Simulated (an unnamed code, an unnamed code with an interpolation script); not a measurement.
# G0W0 band structure of Na2H4Pt (I4/mmm), part 2 of 2

Aim: the G0W0 bands of Na2H4Pt (I4/mmm) along the symmetry lines, with the gap off the mesh.

unnamed code; LDA, Wannier functions and G0W0, plane waves, PAW. Known limits of the many-body steps: not at the basis limit; no spin polarisation; d states lean on the start; no spin-orbit coupling.

So far. Step 2 (LDA bands): The gap is indirect, with the least direct gap 0.03 eV higher. Step 3 (Wannier functions (H:1s Na:3s Pt:6s Pt:5d) on 8×8×8): Near the gap the model misses directly solved bands by 3.9 meV r.m.s. and by 45 meV at most in the window tested. This tests the starting bands, not the corrections carried with them.

## (4) G0W0 at every point of the mesh: 4×4×4 mesh, 393 empty bands, screening to 150 eV, PAW set soft_1 files

G0W0 replaces the xc potential by the self-energy, built once from these orbitals. Only a window of levels is corrected, while the sums run over the empty bands that the input names.

This step: G0W0 on LDA, plane waves, PAW; PAW set soft_1.

Input file input.yaml:

```yaml
crystal:
  lattice:
    - [-2.635, 2.635, 3.4]
    - [2.635, -2.635, 3.4]
    - [2.635, 2.635, -3.4]
  atoms:
    - { symbol: Na, position: [0.75, 0.25, 0.5] }
    - { symbol: Na, position: [0.25, 0.75, 0.5] }
    - { symbol: H, position: [0.214, 0.214, 0.428] }
    - { symbol: H, position: [0.214, 0.786, 0.0] }
    - { symbol: H, position: [0.786, 0.786, 0.572] }
    - { symbol: H, position: [0.786, 0.214, 0.0] }
    - { symbol: Pt, position: [0.0, 0.0, 0.0] }
kpoints:
  mp_grid: { grid: [4, 4, 4] }
hamiltonian:
  xc: lda
  pseudopotentials: { kind: paw, paw: { folder: soft_1 }, xc_functional: pbe }
scf:
  occupations: { method: fixed }
gw:
  n_empty_bands: 393
  ecut_chi: 150.0
  qp_bands: [v8, c1]
  screening: { model: contour_deformation }
```

Command:

```sh
$ dft run input.yaml --threads 8 --pin off --max-ram 18432MiB --backend cpu --events-out ev --progress --plain --runs-dir out
```

Numbers of over 12 decimals in the logs are rounded to 6 here.

The program printed:

```text
[...]
Crystal: 7 atoms, lattice volume = 94.428 Å³
Basis set: ecut = 420 eV, 1819 PW (Γ)
Bands: 27, of which v1, the nominal top of the filled ones, is band 20 counted from 1 (19 counted from 0)
Symmetry: 16 space group operations
[...]
k-points: 13 of 64
[...]
SCF iter   1: F=—  HF=-15249.231421 eV  |F-HF|=—  |Δ(HF+E_count)|=         —  Δρ=1.31e-1  dr2=2.25e1  ethr=3.10e-3  ⟨swp⟩=4.4  Hψ=1180  notcnv=0  defer=52
[...]
SCF iter  10: F=-15244.403622 eV  HF=-15244.403622 eV  |F-HF|=2.75e-8  |Δ(HF+E_count)|=   1.34e-6  Δρ=3.92e-6  dr2=3.05e-8  ethr=2.50e-10  ⟨swp⟩=8.2  Hψ=1505  notcnv=0
SCF 1 converged in 10 iterations: F = -15244.403622 eV  dr2 = 3.05e-8
[...]
G₀W₀ screening: q 1/13
[... further progress lines ...]
[...]
SCF converged after 10 iterations
Free energy (F): -15244.403622 eV
[...]
Internal energy: -15244.403622 eV  (E = F + TS)
E sigma→0 (E₀):  -15244.403622 eV
Fermi energy:    2.291953 eV
[...]
--- Band table (eV; the first three rows and the last of 13) ---
  k-point 0: bands = [... 16 lower, 1.5561, 1.6477, 1.9495, 1.9495, 8.4724, 8.7042, 9.5446, 10.2849, ... 3 higher]
  k-point 1: bands = [... 16 lower, 1.4872, 1.6679, 1.7550, 2.1884, 7.2886, 7.3972, 9.7112, 9.9186, ... 3 higher]
  k-point 2: bands = [... 16 lower, 1.4183, 1.4754, 1.7975, 1.9921, 6.3318, 6.4621, 9.4261, 10.6318, ... 3 higher]
  k-point 12: bands = [... 16 lower, 1.2352, 1.7919, 1.7919, 2.2899, 4.2910, 6.8695, 8.5043, 10.5555, ... 3 higher]
--- G₀W₀: contour deformation, 7 samples at zero and on the imaginary axis and 3 off it, 64 q-points, 393 empty bands' worth ---
  eigenvalues of the whole cell's RPA ε∞ on this k-mesh (on a slab, of 1 + 4πα/V) = 3.2714, 3.3998, 3.3998; static W/v taken at q = 0 is 0.297941
  bands read: the sum over 413 bands ends inside a degenerate multiplet in 1 slot, whose members it reads at an even weight; the widest, k=7: bands 413 to 414 (counted from 1) at 1/2 each
    ik  band        ε_KS         Σx   Σc(E_QP)       V_xc       Z   E_QP_lin       E_QP  E_QP is
     0    13     -3.5853   -18.8004     4.3975   -13.2926  0.7098    -4.7553    -4.6956  root
     0    14     -2.2884   -24.9802     3.9197   -20.0396  0.7076    -3.3229    -3.3093  root
     0    15      1.0986   -28.2980     3.8878   -23.3704  0.7282     0.0231     0.0587  root
     0    16      1.5561   -28.2167     3.9065   -23.2873  0.7211     0.4957     0.5330  root
     0    17      1.5561   -28.2167     3.9065   -23.2873  0.7211     0.4957     0.5330  root
     0    18      1.6477   -25.5152     3.3062   -21.2287  0.7209     0.6297     0.6674  root
     0    19      1.9495   -16.0195     2.1145   -12.5271  0.7649     0.5213     0.5716  root
     0    20      1.9495   -16.0195     2.1145   -12.5271  0.7649     0.5213     0.5716  root
     0    21      8.4724    -5.8709    -3.9497   -10.6539  0.7877     9.3076     9.3055  root
     1    13     -3.1703   -19.3311     4.2276   -13.9727  0.7272    -4.3473    -4.3012  root
     1    14     -2.3534   -24.7197     3.9598   -19.7279  0.7094    -3.4069    -3.3854  root
     1    15      0.8748   -18.1936     2.7596   -14.2206  0.7354    -0.4005    -0.3386  root
     1    16      1.1327   -27.4497     3.7707   -22.6169  0.7306     0.0338     0.0706  root
     1    17      1.4872   -27.8123     3.8794   -22.9111  0.7202     0.4272     0.4654  root
[...]
12    17      1.2352   -15.8288     2.3643   -12.0960  0.7558    -0.1938    -0.1334  root
    12    18      1.7919   -29.2398     3.9005   -24.3376  0.7246     0.7571     0.7902  root
    12    19      1.7919   -29.2398     3.9005   -24.3376  0.7246     0.7571     0.7902  root
    12    20      2.2899   -24.5653     2.7169   -20.8556  0.7373     1.2672     1.2971  root
    12    21      4.2910    -5.1027    -2.8748    -8.6807  0.8107     5.0014     4.9942  root
```

Run time: 2 min. Hardware: 8 threads of AMD EPYC 7B13 (Zen 3), shared host; peak memory 2.4 GiB; 14 min of CPU time.

This step gave:

| Property | Result |
| --- | --- |
| bands summed | 413 |
| RPA ε∞ on this mesh (eigenvalues) | 3.271, 3.400, 3.400 |
| plane waves in the screening matrix | 379 |
| q-points in the mesh | 64 |
| G0W0 gap on the mesh | 3.697 eV |
| k of the valence top | -0.5, -0.5, -0.5 |
| k of the conduction bottom | -0.5, -0.5, -0.5 |
| starting gap on the mesh | 1.999 eV |
| Z at the valence top | 0.7373 |
| Z at the conduction bottom | 0.8107 |
| least direct G0W0 gap on the computed points | 3.697 eV |

The gap on the mesh goes from 2.00 eV to 3.70 eV, a correction of +1.70 eV. Between the two edge states, bare exchange in place of the xc potential would open the gap by 7.29 eV, and correlation takes back 5.59 eV. The start differs from the 1.97 eV found before because this mesh misses an edge.

## (5) Interpolating the corrections

A script adds the corrections, carried to the Wannier functions and back, to the LDA levels, along the path and on a 13×13×13 mesh.

```
G0W0 gap over the zone     : 3.67 eV
valence top at             : S
conduction bottom at       : M
starting gap over the zone : 1.976 eV
least direct G0W0 gap      : 3.697 eV
G0W0 gap on the mesh       : 3.697 eV
valence width, start       : 5.902 eV
valence width, G0W0        : 6.021 eV
gap by a rigid shift       : 3.674 eV
```

Levels solved directly plus the interpolated quasiparticle correction. Limits: finite bands, cutoff and mesh; no spin polarisation; d states lean on the start; no spin-orbit coupling. The quasiparticle bands at the labelled points (eV, zero at the valence-band top of each set):

```csv
point,band 17,band 18,band 19,band 20,band 21
Γ,-0.79,-0.75,-0.75,-0.66,7.93
halfway,-0.91,-0.86,-0.67,-0.22,6.73
X,-1.09,-0.93,-0.53,-0.32,5.75
halfway,-1.12,-0.76,-0.58,-0.30,4.84
P,-1.09,-0.60,-0.60,-0.29,4.49
halfway,-1.07,-0.69,-0.59,-0.25,5.19
N,-0.81,-0.73,-0.66,-0.22,6.11
halfway,-0.81,-0.79,-0.65,-0.30,6.58
Γ,-0.79,-0.75,-0.75,-0.66,7.93
halfway,-1.18,-0.58,-0.58,-0.44,5.07
M,-1.45,-0.53,-0.53,-0.03,3.67
halfway,-1.32,-0.55,-0.52,-0.02,3.75
S,-1.22,-0.59,-0.52,0.00,3.98
jump to S0,-1.22,-0.59,-0.52,0.00,3.98
halfway,-0.78,-0.69,-0.65,-0.18,6.08
Γ,-0.79,-0.75,-0.75,-0.66,7.93
jump to X,-1.09,-0.93,-0.53,-0.32,5.75
halfway,-1.14,-0.88,-0.55,-0.16,5.26
R,-1.16,-0.68,-0.52,-0.02,4.28
jump to G,-1.16,-0.68,-0.52,-0.02,4.28
halfway,-1.24,-0.57,-0.52,-0.01,3.83
M,-1.45,-0.53,-0.53,-0.03,3.67
```

The same for LDA:

```csv
point,band 17,band 18,band 19,band 20,band 21
Γ,-0.76,-0.67,-0.37,-0.37,6.15
X,-0.90,-0.84,-0.52,-0.33,4.01
P,-1.06,-0.54,-0.54,-0.28,2.77
N,-0.79,-0.64,-0.36,-0.22,4.37
Γ,-0.76,-0.67,-0.37,-0.37,6.15
M,-1.08,-0.53,-0.53,-0.03,1.97
S,-0.90,-0.60,-0.55,0.00,2.29
S0,-0.90,-0.60,-0.55,0.00,2.29
Γ,-0.76,-0.67,-0.37,-0.37,6.15
X,-0.90,-0.84,-0.52,-0.33,4.01
R,-1.04,-0.69,-0.53,0.00,2.57
G,-1.04,-0.69,-0.53,0.00,2.57
M,-1.08,-0.53,-0.53,-0.03,1.97
```

The first set of quasiparticle bands as a text plot (rows in eV; labels by their first letter):

```
    7.7 |++                       ++                  +++
    7.1 |  ++                    +  +                +
    6.6 |    +                +++    +              +
    6.0 |     ++++        ++++        +            +     +
    5.4 |         +      +             +          +       +
    4.8 |          ++ +++               +        +         ++
    4.2 |            +                   ++    ++            ++
    3.6 |                                  ++++                ++
    3.0 |
    2.5 |
    1.9 |
    1.3 |
    0.7 |
    0.1 |                                 *********        ******
   -0.5 |********************************************************
   -1.0 |*********************************    ******************
   -1.6 |   **     *******     ***      *******     **     ******
   -2.2 |     ********  *******                *****     ****
   -2.8 |
   -3.4 |
   -4.0 |
   -4.6 |********************************************************
   -5.1 |     ***************             *********      ********
   -5.7 |*****               *************         ******
         Γ       X    P    N       Γ        M S|S      Γ|X  R|G M
```

Minima of the lowest conduction band, from levels solved directly at the displaced points, plus the interpolated correction; masses are left empty at degenerate points, on flat bands and where the interpolated correction rules the curvature; G0W0 masses are rough. Conduction valleys, by row:

```csv
point,k (reciprocal lattice),valleys in the zone,G0W0 level above the valence top (eV),LDA level above the valence top (eV),G0W0 principal masses (m_e),LDA principal masses (m_e)
M,-0.500 -0.500 -0.500,1,3.67,1.976,0.448 0.687 0.695,0.407 0.654 0.654
P,0.250 0.250 0.250,2,4.492,2.771,0.436 0.439 0.575,0.406 0.406 0.572
```

Second differences of levels solved directly at the displaced points, plus the interpolated correction, at the quasiparticle band edges; no spin-orbit coupling; left empty where the band is flat or the interpolated correction rules the curvature. Effective masses, by row:

```csv
carrier,point,Cartesian direction,band,LDA mass (m_e),G0W0 mass (m_e)
hole,S,100,20,6.11,5.325
hole,S,001,20,0.89,0.97
hole,S,111,20,2.544,2.3
electron,M,100,21,0.653,0.695
electron,M,010,21,0.653,0.687
electron,M,001,21,0.406,0.448
electron,M,110,21,0.653,0.691
electron,M,111,21,0.543,0.585
```

Corrections by starting level (eV, on the run's own energy scale, so only their differences matter):

```csv
start,correction
-5.88,−1.11
-5.17,−1.15
-4.67,−1.05
-4.53,−1.02
-1.67,−1.25
-1.25,−1.27
-1.14,−1.04
-0.92,−1.23
-0.75,−1.02
-0.62,−1.00
-0.52,−1.05
-0.44,−0.97
-0.29,−1.33
-0.03,−1.03
0.00,−1.02
2.00,+0.70
3.40,+0.71
6.18,+0.83
```

## (6) LDA+SOC bands, for comparison

The many-body steps leave out spin-orbit coupling, so its effect is taken from a two-component run, with twice the bands.

This step: DFT, LDA with spin-orbit coupling, plane waves, PAW; PAW set soft_1.

Input file input.yaml:

```yaml
crystal:
  lattice:
    - [-2.635, 2.635, 3.4]
    - [2.635, -2.635, 3.4]
    - [2.635, 2.635, -3.4]
  atoms:
    - { symbol: Na, position: [0.75, 0.25, 0.5] }
    - { symbol: Na, position: [0.25, 0.75, 0.5] }
    - { symbol: H, position: [0.214, 0.214, 0.428] }
    - { symbol: H, position: [0.214, 0.786, 0.0] }
    - { symbol: H, position: [0.786, 0.786, 0.572] }
    - { symbol: H, position: [0.786, 0.214, 0.0] }
    - { symbol: Pt, position: [0.0, 0.0, 0.0] }
kpoints:
  mp_grid: { grid: [4, 4, 4] }
  band_path:
    path:
      - [[0.0, 0.0, 0.0], [0.0, 0.0, 0.5], [0.25, 0.25, 0.25], [0.0, 0.5, 0.0], [0.0, 0.0, 0.0], [0.5, 0.5, -0.5], [0.40015625, 0.59984375, -0.40015625]]
      - [[-0.40015625, 0.40015625, 0.40015625], [0.0, 0.0, 0.0]]
      - [[0.0, 0.0, 0.5], [-0.3003125, 0.3003125, 0.5]]
      - [[0.5, 0.5, -0.3003125], [0.5, 0.5, -0.5]]
    npoints: 10
hamiltonian:
  xc: lda
  pseudopotentials: { kind: paw_fr, paw: { folder: soft_1 }, xc_functional: pbe }
scf:
  occupations: { method: fermi_dirac, width: 0.02 }
  n_extra_bands: 12
magnetization:
  noncollinear: true
  spin_orbit: true
output:
  eigenvalues: true
```

The program printed:

```text
[...]
non-collinear run that drives no moment, with spin-orbit: no starting moment large enough to seed its density (crystal.atoms[].spin), no starting occupations that ask for one, no magnetisation constraint and no magnetic field, so the semilocal B_xc is pinned to zero
Crystal: 7 atoms, lattice volume = 94.428 Å³
Basis set: ecut = 420 eV, 1819 PW (Γ)
Bands: 52, of which v1, the nominal top of the filled ones, is band 40 counted from 1 (39 counted from 0)
Symmetry: 16 space group operations + 16 with time reversal
[...]
k-points: 13 of 64
Projection manifold: j_resolved (fully-relativistic pseudo-atomic orbitals)
[...]
SCF iter   1: F=—  HF=-15282.754903 eV  |F-HF|=—  |Δ(HF+E_count)|=         —  Δρ=1.34e-1  dr2=2.35e1  dr2_m=0.00e0 (ungated)  ethr=3.10e-3  |M|=0.00e0 ∫|m|=0.00e0 μB  |m|>n=0.0e0 m-floor=0.0e0 τ_xc=0.0e0  β_m=0.30  ⟨swp⟩=8.8  Hψ=1606  notcnv=0  defer=8
[...]
SCF iter   9: F=-15277.722575 eV  HF=-15277.722575 eV  |F-HF|=2.74e-8  |Δ(HF+E_count)|=   1.59e-7  Δρ=3.93e-6  dr2=3.16e-8  dr2_m=0.00e0 (ungated)  ethr=2.50e-10  |M|=0.00e0 ∫|m|=0.00e0 μB  |m|>n=0.0e0 m-floor=0.0e0 τ_xc=0.0e0  ⟨swp⟩=11.3  Hψ=1325  notcnv=0
SCF 1 converged in 9 iterations: F = -15277.722575 eV  dr2 = 3.16e-8
[...]
SCF converged after 9 iterations
Magnetization: |M| = 0.0000 μB,  M = (+0.0000, +0.0000, +0.0000) μB
Absolute magnetization: 0.0000 μB (∫|m|)
  site 0: m = (+0.0000, +0.0000, +0.0000) μB, |m| = 0.0000 μB  (R = 1.05 Å)
  site 1: m = (+0.0000, +0.0000, +0.0000) μB, |m| = 0.0000 μB  (R = 1.05 Å)
  site 2: m = (+0.0000, +0.0000, +0.0000) μB, |m| = 0.0000 μB  (R = 0.66 Å)
  site 3: m = (+0.0000, +0.0000, +0.0000) μB, |m| = 0.0000 μB  (R = 0.66 Å)
  site 4: m = (+0.0000, +0.0000, +0.0000) μB, |m| = 0.0000 μB  (R = 0.66 Å)
  site 5: m = (+0.0000, +0.0000, +0.0000) μB, |m| = 0.0000 μB  (R = 0.66 Å)
  site 6: m = (+0.0000, +0.0000, +0.0000) μB, |m| = 0.0000 μB  (R = 0.66 Å)
Free energy (F): -15277.722575 eV
[...]
Internal energy: -15277.722575 eV  (E = F + TS)
E sigma→0 (E₀):  -15277.722575 eV
Fermi energy:    3.441981 eV
[...]
--- Band table (eV; the first three rows and the last of 13) ---
  k-point 0: bands = [... 36 lower, 2.0559, 2.0559, 2.1771, 2.1771, 8.4799, 8.4799, 8.6411, 8.6411, ... 8 higher]
  k-point 1: bands = [... 36 lower, 1.9778, 1.9778, 2.4181, 2.4181, 7.2180, 7.2180, 7.4616, 7.4616, ... 8 higher]
  k-point 2: bands = [... 36 lower, 2.0079, 2.0079, 2.3135, 2.3135, 6.3666, 6.3666, 6.4390, 6.4390, ... 8 higher]
  k-point 12: bands = [... 36 lower, 2.1438, 2.1438, 2.5738, 2.5738, 4.2918, 4.2918, 6.8866, 6.8866, ... 8 higher]
```

Run time: 6.9 s. Hardware: 8 threads; peak memory 1 GiB; 49 s of CPU time.

Numbers from this step:

- filled bands: 40
- gap: 1.705 eV
- valence top at: k = (0.500, 0.500, -0.360)
- conduction bottom at: M
- least direct gap: 1.718 eV

The gap stands −0.27 eV against LDA.

## (7) Summary of results

| Property | Result |
| --- | --- |
| LDA gap | 1.98 eV |
| G0W0 gap over the zone | 3.67 eV, indirect |
| least direct G0W0 gap, in the model | 3.70 eV |
| with the spin-orbit change | 3.40 eV |
| GW settings | 4×4×4 mesh, 393 empty bands, screening to 150 eV, PAW set soft_1 files |
| known limits | not at the basis limit; no spin polarisation; d states lean on the start; no spin-orbit coupling |

The Wannier model follows the LDA bands to 4 meV r.m.s. near the gap. The G0W0 gap over the zone is 3.67 eV, indirect, from S to M; on the mesh alone it is 3.70 eV, and a rigid shift of the LDA bands would give 3.67 eV. The valence width in the model goes from 5.90 eV to 6.02 eV. At the band edge the lightest electron mass is 0.41 m_e at the start and 0.45 m_e in G0W0; the G0W0 masses rest on corrections from the 4×4×4 mesh alone and are rough. LDA+SOC gives a gap of 1.71 eV on the same path, a spin-orbit change of −0.27 eV that would bring the G0W0 gap to 3.40 eV. Bands and cutoff are finite, so the gap is not at the basis limit. The miss can reach some tenths of an eV and take either sign; the mesh is an error of its own. Above the frozen window of the model the interpolated levels need not meet the computed ones, even at points of the mesh. The runs have no spin polarisation. For a closed low-spin shell that is the natural state; where a d or f shell is open it is a constraint, and the gap is then not the crystal's own. With d states at the gap, one-shot GW leans hard on its start.

[Paths, hosts, dates, memory and timing lines, banners, echoed tables and standing remarks are left out of the program output.]

[Logs are printed without paths, hosts, clocks, repeated set-up lines and the standing remarks that a program may print on its own settings, such as how far it seeks lower states.]

[Runs of the session that timed out or met a known fault of the program may be left out.]

[Hosts, paths, dates, database ids (printed as entryN), source tags and the programs' standing remarks are cut or masked in the printed files.]
